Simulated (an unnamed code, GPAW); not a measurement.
# Accuracy in the optics of WO2 (model structure)

How far do the settings move the optical read-outs of WO2 (model structure)? The structure is a model built here, which may or may not match a known phase. The cell is first relaxed with the unnamed code.

Calculated with GPAW 26.7.0; DFT, PBE, plane-wave PAW (GPAW data sets), scalar-relativistic, RPA, optical limit.

Report form: the programs' logs are mostly left out.

## (1) Set-up

The cell holds 3 atoms: 1 W and 2 O. Its edges and angles: a = 2.583 Å, b = 2.583 Å, c = 28.861 Å, α = 90.0°, β = 90.0°, γ = 120.0°. All S replaced by O in a single layer of WS2. Vacuum lies along c. The height across the vacuum is the one that the program set for its solve, not the one typed.

Structure file:

```cif
data_structure
_symmetry_space_group_name_H-M 'P 1'
_symmetry_Int_Tables_number 1
_cell_length_a 2.5828
_cell_length_b 2.5828
_cell_length_c 28.8607
_cell_angle_alpha 90.000
_cell_angle_beta 90.000
_cell_angle_gamma 120.000
_cell_volume 166.73
loop_
_atom_site_label
_atom_site_type_symbol
_atom_site_fract_x
_atom_site_fract_y
_atom_site_fract_z
_atom_site_occupancy
W1 W 0.66667 0.33333 0.33123 1
O2 O 0.00000 0.00000 0.37506 1
O3 O 0.00000 0.00000 0.28739 1
```

## (2) Relaxation

Spectra hang on bond lengths, so the cell is first brought to its minimum.

This step: DFT, PBE, plane-wave PAW, default files, scalar-relativistic, relaxation (unnamed code).

Contents of input.yaml:

```yaml
crystal:
  lattice:
    - [2.5827560121, 2.9e-09, 0.0]
    - [-1.2913780085, 2.2367323168, 0.0]
    - [0.0, 0.0, 19.11892362]
  atoms:
    - { symbol: W, position: [0.6666666667, 0.3333333333, 0.5] }
    - { symbol: O, position: [0.0, 0.0, 0.56617403] }
    - { symbol: O, position: [0.0, 0.0, 0.43382597] }
  periodic: [true, true, false]
kpoints:
  mp_grid: { grid: [10, 10, 1] }
scf:
  occupations: { method: fermi_dirac, width: 0.05 }
hamiltonian:
  xc: pbe
output:
  forces: true
  stress: true
relax:
  f_tol: 0.02
  max_steps: 50
  cell: {}
```

Started as:

```sh
$ dft run input.yaml --threads 1 --pin off --max-ram 4096MiB --backend cpu --events-out ev --progress --plain --runs-dir out
```

Elapsed: 33 s, on 1 thread of Arm Neoverse V2, shared host; peak memory 0.37 GiB.

With the open boundary the program solves in a cell lengthened to 28.9 Å along the normal; volumes below are of that cell.

The steps of the relaxation:

```csv
step,energy less that of the first step (eV),largest force component (eV/Å),volume (Å³)
1,0.0000,1.8409,166.73
2,-1.1958,0.5286,183.46
3,-1.4581,0.1704,195.14
4,-1.4694,0.0417,198.19
5,-1.4694,0.0059,198.54
6*,-1.5543,0.0199,198.54
7,-1.5575,0.0016,200.49
8,-1.5573,0.0031,200.76
9*,-1.5592,0.0035,200.76
```

Relaxation steps marked * repeat the geometry before them on a plane-wave basis chosen anew for their cell, so energy and pressure can jump there.

The run keeps the 12 symmetry operations that it works with, so distortions that break them were not tested.

```csv
cell as run,before,after,change
a (Å),2.583,2.834,+9.7 %
b (Å),2.583,2.834,+9.7 %
```

The atoms that moved most (Å, along periodic axes as changes of fractional coordinates times the final cell, across vacuum about the mean position):

```csv
atom,dx,dy,dz,length
O2,0.000,0.000,-0.029,0.029
O3,0.000,0.000,0.029,0.029
```

Final coordinates:

```xyz
3
Lattice="2.8341 0.0000 0.0000 -1.4171 2.4544 0.0000 0.0000 0.0000 28.8607" Properties=species:S:1:pos:R:3
W     1.4171    0.8181    9.5595
O     0.0000    0.0000   10.7952
O     0.0000    0.0000    8.3237
```

The relaxation ends with a largest force component of 0.0035 eV/Å.

## (3) Ground state

The self-consistent density comes first; it also tells whether there is a gap, which decides the occupations and the need for a Drude term.

This step: DFT, PBE, plane-wave PAW (GPAW data sets), scalar-relativistic, ground state (GPAW 26.7.0).

The cell differs from the one that the last finished run ended in (c 28.861 → 19.119 Å).

Contents of gs.py:

```python
from ase import Atoms
from ase.dft.bandgap import bandgap
from gpaw import GPAW, PW, FermiDirac

atoms = Atoms(['W', 'O', 'O'],
              cell=[[2.834120509413, 0.000000003109, 0.000000000000],
                    [-1.417060257399, 2.454420356984, 0.000000000000],
                    [0.000000000000, 0.000000000000, 19.118923620000]],
              scaled_positions=[[0.666666666667, 0.333333333333, 0.500000000000],
                                [1.000000000000, 0.000000000000, 0.564636406800],
                                [1.000000000000, 0.000000000000, 0.435363593200]],
              pbc=[True, True, False])
atoms.calc = GPAW(mode=PW(450), xc='PBE', kpts={'size': (9, 9, 1), 'gamma': True},
                  occupations=FermiDirac(0.05), maxiter=150, txt='gs.txt')
print('energy (eV)', atoms.get_potential_energy())
print('Fermi level (eV)', atoms.calc.get_fermi_level())
print('valence electrons', atoms.calc.get_number_of_electrons())
print('gap (eV)', bandgap(atoms.calc, output=None)[0])
print('direct gap (eV)', bandgap(atoms.calc, direct=True, output=None)[0])
atoms.calc.write('gs.gpw')
```

Started as:

```sh
$ OMP_NUM_THREADS=1 python gs.py
```

Read-outs, printed or worked out from the files:

| Quantity | Value |
| --- | --- |
| energy | -26.01 eV |
| Fermi energy | -1.761 eV |
| gap on the k-mesh | 1.354 eV |
| direct gap on the mesh | 1.896 eV |
| electrons | 26 |

There is a gap, 1.35 eV on this mesh (points off the mesh can give less), so no carriers' term is needed.

## (4) Bands for the response

At the fixed density, many empty bands are solved on the mesh of the response, since the spectrum sums over them.

This step: DFT, PBE, plane-wave PAW (GPAW data sets), scalar-relativistic, bands at fixed density (GPAW 26.7.0).

Contents of nscf.py:

```python
from ase.dft.bandgap import bandgap
from gpaw import GPAW, FermiDirac

calc = GPAW('gs.gpw').fixed_density(kpts={'size': (30, 30, 1), 'gamma': True}, nbands=48, convergence={'bands': 42},
                                    occupations=FermiDirac(0.001), txt='nscf.txt')
print('gap (eV)', bandgap(calc, output=None)[0])
print('direct gap (eV)', bandgap(calc, direct=True, output=None)[0])
print('top band over the Fermi level (eV)', min(calc.get_eigenvalues(kpt=k)[41] for k in range(len(calc.get_ibz_k_points()))) - calc.get_fermi_level())
calc.write('full.gpw', mode='all')
```

Started as:

```sh
$ OMP_NUM_THREADS=1 python nscf.py
```

## (5) Dielectric function, RPA

Transitions between filled and empty bands, summed over the zone, give the optical response, so mesh, band count and broadening shape it.

The induced potential is part of this response.

This step: DFT, PBE, plane-wave PAW (GPAW data sets), scalar-relativistic, RPA, optical limit (GPAW 26.7.0).

Contents of df.py:

```python
from gpaw.response.df import DielectricFunction

df = DielectricFunction('full.gpw', frequencies={'type': 'nonlinear', 'domega0': 0.03, 'omega2': 8},
                        ecut=50,
                        eta=0.2,
                        nbands=42,
                        truncation='2D',
                        txt='df.txt')
for direction in ['x', 'z']:
    df.get_polarizability(xc='RPA', direction=direction, filename=f'df_{direction}.csv')
```

Started as:

```sh
$ OMP_NUM_THREADS=1 python df.py
```

This step gave:

```
static polarisability along x : 3.454 Å
strongest absorbance peak     : 8.873 eV
peak absorbance               : 17.31 %
```

The absorbance of the free sheet, E ∥ x has structure finer than the step of the table below, so its rows give means over 1 eV, whole bins alone (the curve runs from 0 to 18.7 eV). Peaks (eV: height): 4.7: 13.9, 8.9: 17.3.

Values under the direct gap are tails of Lorentzian lines. The absorbance of the free sheet, E ∥ x by photon energy; means over each step:

photon energy (eV), absorbance of the free sheet, E ∥ x (%) and a bar:
```
        1        0.1 
        2        1.7 ###
        3        4.6 #########
        4        8.9 #################
        5       11.1 ######################
        6        7.1 ##############
        7        8.2 ################
        8       13.6 ###########################
        9       15.3 ##############################
       10        9.5 ##################
       11        6.0 ############
       12        4.6 #########
       13        3.7 #######
       14        3.5 #######
       15        3.3 ######
       16        3.5 #######
       17        4.7 #########
       18        5.2 ##########
```

## (6) Fewer bands

The geometry of step 5 again, with the band count changed.

How many empty bands does the window need?

Edit df.py of step 5 so:

```diff
@@ -5,6 +5,6 @@
                         eta=0.2,
-                        nbands=42,
+                        nbands=22,
                         truncation='2D',
                         txt='df.txt')
-for direction in ['x', 'z']:
+for direction in ['x']:
     df.get_polarizability(xc='RPA', direction=direction, filename=f'df_{direction}.csv')
```

Started as:

```sh
$ OMP_NUM_THREADS=1 python df.py
```

This step gave:

* static polarisability along x: 3.322 Å
* strongest absorbance peak: 4.703 eV
* peak absorbance: 13.92 %

The runs together. Table of absorbance of the free sheet by photon energy; read off at these points:

```csv
photon energy (eV),base run (%),fewer bands (%)
0.00,0,0
0.50,0.0154,0.0152
1.00,0.0771,0.0765
1.50,0.305,0.302
2.00,1.88,1.86
2.50,2.84,2.81
3.00,4.59,4.55
3.50,6.51,6.46
4.00,8.58,8.53
4.50,12.5,12.4
4.70,13.9,13.9
5.00,10.8,10.9
5.50,7.60,7.67
6.00,8.02,8.05
6.50,5.65,-
7.00,7.48,-
7.50,12.4,-
8.00,13.5,-
8.50,15.0,-
8.89,17.3,-
9.00,16.6,-
9.50,11.9,-
10.00,9.48,-
10.50,7.16,-
11.00,5.77,-
11.50,5.29,-
12.00,4.64,-
12.50,4.29,-
13.00,3.63,-
13.50,3.27,-
14.00,3.49,-
14.50,3.32,-
15.00,3.31,-
15.50,3.08,-
16.00,3.49,-
16.50,4.16,-
17.00,4.74,-
17.50,4.93,-
18.00,5.14,-
18.50,5.63,-
```

The static polarisability goes from 3.45 to 3.32 Å.

## (7) Local-field cutoff, 20 eV

The size of the dielectric matrix is changed.

Contents of df.py:

```python
from gpaw.response.df import DielectricFunction

df = DielectricFunction('full.gpw', frequencies={'type': 'nonlinear', 'domega0': 0.03, 'omega2': 8},
                        ecut=20,
                        eta=0.2,
                        nbands=42,
                        truncation='2D',
                        txt='df.txt')
for direction in ['z']:
    df.get_polarizability(xc='RPA', direction=direction, filename=f'df_{direction}.csv')
```

Started as:

```sh
$ OMP_NUM_THREADS=1 python df.py
```

The local-field cutoff is low, so local fields may not be converged.

The runs together. Im polarisability per area against photon energy; read off at these points:

```csv
photon energy (eV),base run (Å),"local-field cutoff, 20 eV (Å)"
0.00,0,0
0.50,1.3e-4,1.4e-4
1.00,2.6e-4,2.9e-4
1.50,4.0e-4,4.5e-4
2.00,5.6e-4,6.3e-4
2.50,7.6e-4,8.5e-4
3.00,0.00101,0.00116
3.50,0.00137,0.00163
4.00,0.00201,0.00245
4.50,0.00354,0.00461
5.00,0.0109,0.0164
5.50,0.0228,0.0285
6.00,0.0231,0.0254
6.50,0.0227,0.0242
7.00,0.0217,0.0230
7.50,0.0184,0.0196
8.00,0.0222,0.0248
8.50,0.0237,0.0265
9.00,0.0217,0.0229
9.50,0.0432,0.0412
10.00,0.0359,0.0327
10.50,0.0463,0.0443
11.00,0.0458,0.0484
11.50,0.0493,0.0492
12.00,0.0595,0.0614
12.50,0.0796,0.0860
13.00,0.102,0.130
13.50,0.129,0.184
14.00,0.183,0.245
14.50,0.211,0.223
15.00,0.174,0.155
15.50,0.145,0.120
16.00,0.120,0.110
16.50,0.111,0.110
17.00,0.119,0.114
17.50,0.104,0.102
18.00,0.114,0.115
18.27,0.125,0.122
18.50,0.113,0.112
```

## (8) Tetrahedron sum

Another way to do the sum over the zone.

Contents of df.py:

```python
from gpaw.response.df import DielectricFunction

df = DielectricFunction('full.gpw', frequencies={'type': 'nonlinear', 'domega0': 0.03, 'omega2': 8},
                        ecut=50,
                        eta=0.2,
                        nbands=42,
                        truncation='2D',
                        integrationmode='tetrahedron integration',
                        txt='df.txt')
for direction in ['x']:
    df.get_polarizability(xc='RPA', direction=direction, filename=f'df_{direction}.csv')
```

Started as:

```sh
$ OMP_NUM_THREADS=1 python df.py
```

The run ended with an error.

## (9) Outcome

| Item | Value |
| --- | --- |
| static polarisability along x | 3.45 Å |
| strongest absorbance peak | 8.87 eV |
| peak absorbance | 17.3 % |

**Reading.** The static polarisability moves in “fewer bands” (-4 %). In the base run the highest peak of the absorbance is 17.3 % of normally incident light, at 8.87 eV (E ∥ x, up to 19 eV). Excitons and phonon-assisted transitions are missing; PBE gaps are as a rule too small, which pulls the onset down and the polarisability up. Spin-orbit coupling is left out although heavy atoms are present. The sum runs over mesh points, so small or evenly spaced maxima can still be ripples of the mesh. The curves end at 19 eV, about where the summed bands run out. GPAW gives the polarisability directly, with the Coulomb interaction cut off across the sheet. In this version of GPAW the matrix elements of the optical limit are incomplete, which can lower ε − 1 by up to a tenth where first-row anions or d states rule, and shift it by more in d metals. Besides steps told in other documents, this task had 1 step that the program refused or didn't finish; those not told in a step above aren't shown.

[Machine, clock and banner lines and Python warnings are left out of the logs.]

[Logs are printed without paths, hosts, clocks, repeated set-up lines and the standing remarks that a program may print on its own settings, such as how far it seeks lower states.]

[Hosts, paths, dates, database ids (printed as entryN), source tags and the programs' standing remarks are cut or masked in the printed files.]
